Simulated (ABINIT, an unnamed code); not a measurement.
# BAs (P6_3mc): Bethe-Salpeter spectra with ABINIT, part 3 of 3

Wanted: excitons and ε₂ of BAs (P6_3mc), with cost.

ABINIT 10.8.3 and the unnamed code; LDA and many-body steps on it, plane waves. Known limits of the many-body steps: not at the basis limit; no spin-orbit coupling; coarse k mesh; bindings not settled in the k mesh.

So far. Step 8 (Dielectric constant by perturbation theory): The field response gives a mean ε∞ of 9.71, which the model screening below takes as its input. Step 10 (Empty states on the mesh, 6×6×4 mesh, 42 bands): On this mesh the gap is 1.303 eV.

### Step 12. Empty states on the mesh, 6×6×4 mesh, 42 bands

This step: DFT, LDA, plane waves, norm-conserving pseudopotentials.

run.abi

```
acell 3*1.0 Angstrom
rprim 
  3.390934005812 -0.000000000003 0.000000000000
  -1.695467002904 2.936634991591 0.000000000000
  0.000000000000 0.000000000000 5.609546000000
ntypat 2
znucl 5 33
natom 4
typat 1 1 2 2
xred 
  0.333333333333 0.666666666667 0.374676000000
  0.666666666667 0.333333333333 0.874676000000
  0.333333333333 0.666666666667 0.000323000000
  0.666666666667 0.333333333333 0.500323000000
pp_dirpath "pseudos"
pseudos "B.upf, As.upf"
ecut 44
ngkpt 6 6 4
nshiftk 1
shiftk 0.11 0.21 0.31
kptopt 3
chksymbreak 0
iscf -2
irdden 1
istwfk *1
nband 42
nbdbuf 4
tolwfr 1e-09
nstep 60
prtvol 0
indata_prefix "in"
outdata_prefix "out"
tmpdata_prefix "tmp"
```

The run is started by

```bash
$ OMP_NUM_THREADS=1 mpirun -n 4 abinit run.abi > log
```

Numbers of over 12 decimals in the logs are rounded to 6 here.

Log:

```text
.Version 10.8.3 of ABINIT. v10.8.2 released Aug 2026.

 Symmetries : space group P6_3 m c (#186); Bravais hP (primitive hexag.)
[... echo of the input left out ...]
== DATASET  1 ==================================================================
-   mpi_nproc: 4, omp_nthreads: 1 (-1 if OMP is not activated)

--- !DatasetInfo
iteration_state: {dtset: 1, }
dimensions: {natom: 4, nkpt: 144, mband: 42, nsppol: 1, nspinor: 1, nspden: 1, mpw: 5299, }
cutoff_energies: {ecut:  44.0, pawecutdg:  -1.0, }
[...]
0.27235    0.27745    0.36391    0.38123    0.38788    0.40060    0.46163    0.48718
   0.49189    0.60123    0.63472    0.64199    0.64870    0.70991    0.73593    0.76059
   0.77332    0.82993
 prteigrs : prtvol=0 or 1, do not print more k-points.

== END DATASET(S) ==============================================================
================================================================================

 -outvars: echo values of variables after computation  --------
            nband          42
             nkpt         144
          spgroup         186
 [... the other variables as echoed above ...]

 Calculation completed.
```

This step gave:

- gap: 1.303 eV
- k of the valence top: 0.0183, 0.035, 0.0775
- k of the conduction bottom: 0.0183, -0.465, 0.0775
- least direct gap: 2.353 eV
- k points computed: 144
- lowest point of the top converged band, above the valence top: 11.24 eV

On this mesh the gap is 1.303 eV.

### Step 13. Denser, shifted k mesh (6×6×4)

This step: Bethe-Salpeter equation on LDA with a scissors shift, plane waves, norm-conserving pseudopotentials.

run.abi: that of step 12 with these lines changed.

```diff
@@ -22,10 +22,23 @@
 chksymbreak 0
-iscf -2
+istwfk *1
+occopt 1
+irdwfk 1
+optdriver 99
+bs_calctype 1
+mbpt_sciss 0.391 eV
+bs_loband 22
+nband 33
+bs_exchange_term 1
+bs_coulomb_term 21
+bs_coupling 0
+bs_algorithm 2
+bs_freq_mesh 0 9 0.05 eV
+zcut 0.15 eV
+ecuteps 3
+ecutwfn 22
+inclvkb 2
+mdf_epsinf 9.7
 irdden 1
-istwfk *1
-nband 42
-nbdbuf 4
-tolwfr 1e-09
-nstep 60
-prtvol 0
+bs_haydock_niter 300
+bs_haydock_tol -0.02 0
 indata_prefix "in"
```

Log:

```text
.Version 10.8.3 of ABINIT. v10.8.2 released Aug 2026.

 Symmetries : space group P6_3 m c (#186); Bravais hP (primitive hexag.)
[... echo of the input left out ...]
== DATASET  1 ==================================================================
-   mpi_nproc: 4, omp_nthreads: 1 (-1 if OMP is not activated)

--- !DatasetInfo
iteration_state: {dtset: 1, }
dimensions: {natom: 4, nkpt: 144, mband: 33, nsppol: 1, nspinor: 1, nspden: 1, mpw: 1871, }
cutoff_energies: {ecut:  22.0, pawecutdg:  -1.0, }
[...]
0.0500  10.0255   0.0050   9.4146   0.0039  10.4879   0.0056
   0.1000  10.0280   0.0099   9.4165   0.0079  10.4908   0.0113
[...]
0.4000  10.0779   0.0403   9.4561   0.0319  10.5474   0.0458
   0.4500  10.0921   0.0455   9.4673   0.0360  10.5635   0.0517

== END DATASET(S) ==============================================================
================================================================================

 -outvars: echo values of variables after computation  --------
           etotal      0.0000000000E+00
            nband          33
             nkpt         144
          spgroup         186
 [... the other variables as echoed above ...]

 Calculation completed.
```

Numbers from this step:

```
direct gap of the transition levels : 2.743 eV
transitions in the window           : 5040
Coulomb term of one mesh cell       : 0.2105 eV
```

### Step 14. Screening cutoff above the file's

run.abi: that of step 13 with these lines changed.

```diff
@@ -17,6 +17,6 @@
 ecut 44
-ngkpt 6 6 4
+ngkpt 3 3 2
 nshiftk 1
-shiftk 0.11 0.21 0.31
-kptopt 3
+shiftk 0 0 0
+kptopt 1
 chksymbreak 0
@@ -28,17 +28,14 @@
 mbpt_sciss 0.391 eV
-bs_loband 22
-nband 33
+bs_loband 23
+nband 30
 bs_exchange_term 1
-bs_coulomb_term 21
+bs_coulomb_term 11
 bs_coupling 0
-bs_algorithm 2
-bs_freq_mesh 0 9 0.05 eV
+bs_algorithm 1
+bs_freq_mesh 0 5 0.05 eV
 zcut 0.15 eV
-ecuteps 3
+ecuteps 13.2
 ecutwfn 22
 inclvkb 2
-mdf_epsinf 9.7
-irdden 1
-bs_haydock_niter 300
-bs_haydock_tol -0.02 0
+irdscr 1
 indata_prefix "in"
```

Log:

```text
.Version 10.8.3 of ABINIT. v10.8.2 released Aug 2026.

 Symmetries : space group P6_3 m c (#186); Bravais hP (primitive hexag.)
[... echo of the input left out ...]
== DATASET  1 ==================================================================
-   mpi_nproc: 4, omp_nthreads: 1 (-1 if OMP is not activated)

--- !DatasetInfo
iteration_state: {dtset: 1, }
dimensions: {natom: 4, nkpt: 6, mband: 30, nsppol: 1, nspinor: 1, nspden: 1, mpw: 1866, }
cutoff_energies: {ecut:  22.0, pawecutdg:  -1.0, }
electrons: {nelect:   5.20000000E+01, charge:   0.00000000E+00, occopt:   1.00000000E+00, tsmear:   1.00000000E-02, }

 Exciton: Calculation of dielectric properties by solving the Bethe-Salpeter equation
 in frequency domain and reciprocal space on a transitions basis set.
 Based on a program developed by L. Reining, V. Olevano, F. Sottile,
 S. Albrecht, and G. Onida. Incorporated in ABINIT by M. Giantomassi.

.Using double precision arithmetic ; gwpc =  8

[... cell and pseudopotentials left out ...]
--------------------------------------------------------------------------------

 ==== K-mesh for the wavefunctions ====
 Number of points in the irreducible wedge :     6
[... list of points left out ...]
 Together with 12 symmetry operations and time-reversal symmetry
 yields    18 points in the full Brillouin Zone.

 ==== Q-mesh for the screening function ====
 Number of points in the irreducible wedge :     6
[... list of points left out ...]
 Together with 12 symmetry operations and time-reversal symmetry
 yields    18 points in the full Brillouin Zone.

 vcoul_init : cutoff-mode = AUXILIARY_FUNCTION
 q-points for optical limit:   1
     1)      0.000010    0.000020    0.000030
 setmesh: FFT mesh size selected  =    18x   18x   36
[...]
q = (  0.000000  0.000000  1.687123) [r.l.u.]
 Number of electrons calculated from density =   51.3362; Expected =   52.0000
 average of density, n =  0.136185
 r_s =    1.2058
 omega_plasma =   35.5976 [eV]

. Writing resonant excitonic Hamiltonian on file out_BSR; file size=   0.00 [Gb].
 Direct diagonalization of the resonant excitonic Hamiltonian, Matrix size= 288
. Using LAPACK sequential version.
 Excitonic eigenvalues in eV up to n=   32
   2.17106   2.17136   2.60819   2.82379   2.86355   2.86363   2.92840   3.10986
   3.11019   3.12458   3.17516   3.17592   3.22153   3.22168   3.22651   3.22670
   3.23391   3.55066   3.99217   4.05867   4.06858   4.07455   4.12547   4.12877
   4.13072   4.13282   4.15145   4.15148   4.21142   4.23133   4.23137   4.26277

 First excitonic eigenvalue=    2.17 [eV]
 Last  excitonic eigenvalue=   14.38 [eV]

 GW  direct gap       2.42  0.00 [eV]
 EXC direct gap       2.17  0.00 [eV]
 EXC binding energy   0.25  0.00 [eV]

 Excitonic eigenvalues up to the GW energy gap [eV]
  1 (  2.17  0.00)
  2 (  2.17  0.00)

 Macroscopic dielectric function:
 omega [eV] <KS_RPA_nlf>  <GW_RPA_nlf>  <BSE>
   0.0000  13.0770   0.0000  12.1721   0.0000  13.6325   0.0000
   0.0500  13.0783   0.0083  12.1732   0.0064  13.6341   0.0093
   0.1000  13.0825   0.0166  12.1764   0.0128  13.6387   0.0186
[...]
0.4000  13.1657   0.0675  12.2406   0.0520  13.7318   0.0755
   0.4500  13.1896   0.0764  12.2590   0.0587  13.7584   0.0854

 Writing KS-RPA macroscopic dielectric function without local fields to file: out_RPA_NLF_MDF
 Writing GW-RPA macroscopic dielectric function without local fields to file: out_GW_NLF_MDF
 Writing EXC Macroscopic dielectric function to file: out_EXC_MDF

== END DATASET(S) ==============================================================
================================================================================

 -outvars: echo values of variables after computation  --------
           etotal      0.0000000000E+00
            nband          30
             nkpt           6
          spgroup         186
 [... the other variables as echoed above ...]

 Calculation completed.
```

The run ended normally, though the input holds a fault or crude settings.

The fault put into this input: screening cutoff above the file's.

### Step 15. The runs together

```
                           run   mesh  transitions  broadening (eV)  direct gap (eV)  lowest state (eV)  binding (eV)  mesh cell's term (eV)  tallest peak (eV)  height
                      excitons  3×3×2          630             0.15            2.419              2.169         0.250                  0.290               4.75    79.8
    triplet (no exchange term)  3×3×2          540             0.15            2.419              2.115         0.304                  0.290                  -       -
           beyond Tamm-Dancoff  3×3×2          540             0.15            2.419              2.170         0.249                  0.290               4.75    75.3
               model screening  3×3×2          630             0.15            2.419                  -             -                  0.421               4.65    76.7
denser, shifted k mesh (6×6×4)  6×6×4         5040             0.15            2.743                  -             -                  0.210               4.90    36.9
denser, shifted k mesh (6×6×4)  6×6×4         5040             0.15            2.743                  -             -                  0.210               4.90    36.9
```

### Step 16. Summary of results

| Item | Value |
| --- | --- |
| excitons | lowest state 2.169 eV (not settled in the k mesh) |
| triplet (no exchange term) | lowest state 2.115 eV (not settled in the k mesh) |
| beyond Tamm-Dancoff | lowest state 2.170 eV (not settled in the k mesh) |
| model screening | tallest peak 4.7 eV |
| denser, shifted k mesh (6×6×4) | tallest peak 4.9 eV |
| denser, shifted k mesh (6×6×4) | tallest peak 4.9 eV |

In words: On the 3×3×2 mesh the lowest exciton lies at 2.169 eV, 0.250 eV below the direct gap; one cell of the mesh carries a screened Coulomb term of 0.29 eV by a cubic estimate, rough for this lattice, so this binding is not shown settled. That state is dark or weak; the first strong one lies at 2.922 eV. Bindings below are those of the lowest state. The rigid shift leaves the direct gap −0.28 eV from the G0W0 value, so all exciton energies with it are off by about as much; bindings are little touched. Triplet (no exchange term), against «excitons (3×3×2)»: the lowest state moves by −0.054 eV (keys changed: nband, bs_exchange_term and bs_freq_mesh). Triplets are dark. Beyond Tamm-Dancoff, against «excitons (3×3×2)»: the lowest state stays within 0.01 eV (keys changed: nband, bs_coupling and bs_freq_mesh). Model screening, against «excitons (3×3×2)»: the tallest peak goes from 4.75 eV to 4.65 eV (keys changed: bs_coulomb_term, bs_algorithm, irdscr, mdf_epsinf, irdden, bs_haydock_niter and bs_haydock_tol). Denser, shifted k mesh (6×6×4), against «model screening (3×3×2)»: the tallest peak goes from 4.65 eV to 4.90 eV (keys changed: ngkpt, shiftk, kptopt, bs_freq_mesh and ecuteps). Denser, shifted k mesh (6×6×4), against «denser, shifted k mesh (6×6×4)»: the tallest peak stays. For «beyond Tamm-Dancoff» the program prints the energy to 0.01 eV alone, so further digits and smaller shifts mean nothing. A rigid shift treats all transitions alike. In the G0W0 table the openings from the upper filled bands to the empty bands at the same k run from +0.67 to +1.22 eV (median +0.79), where the shift is +0.39 eV, so peaks stand off by such differences. Lines within a few meV of each other can be one level split by numerical noise, or distinct levels. Screening is static and electronic alone, and only transitions inside the band window count. The 3×3×2 mesh is coarse for this cell, which bears on the long-range parts of exchange and screening. The many-body steps are scalar-relativistic: spin-orbit coupling is not in them.

[Paths, hosts, dates, memory and timing lines, banners, echoed tables and standing remarks are left out of the program output.]

[Logs are printed without paths, hosts, clocks, repeated set-up lines and the standing remarks that a program may print on its own settings, such as how far it seeks lower states.]

[Runs of the session that timed out or met a known fault of the program may be left out.]

[Hosts, paths, dates, database ids (printed as entryN), source tags and the programs' standing remarks are cut or masked in the printed files.]

[G0W0 gaps are taken among the corrected bands and points alone; a level outside them can change the order at an edge.]

[Where the unnamed code stands beside ABINIT at settings called matched, ABINIT's density can come from a denser mesh and the files from another edition; pairs whose starting gaps differed by over 0.03 eV were left out, so agreement reads better than it is.]
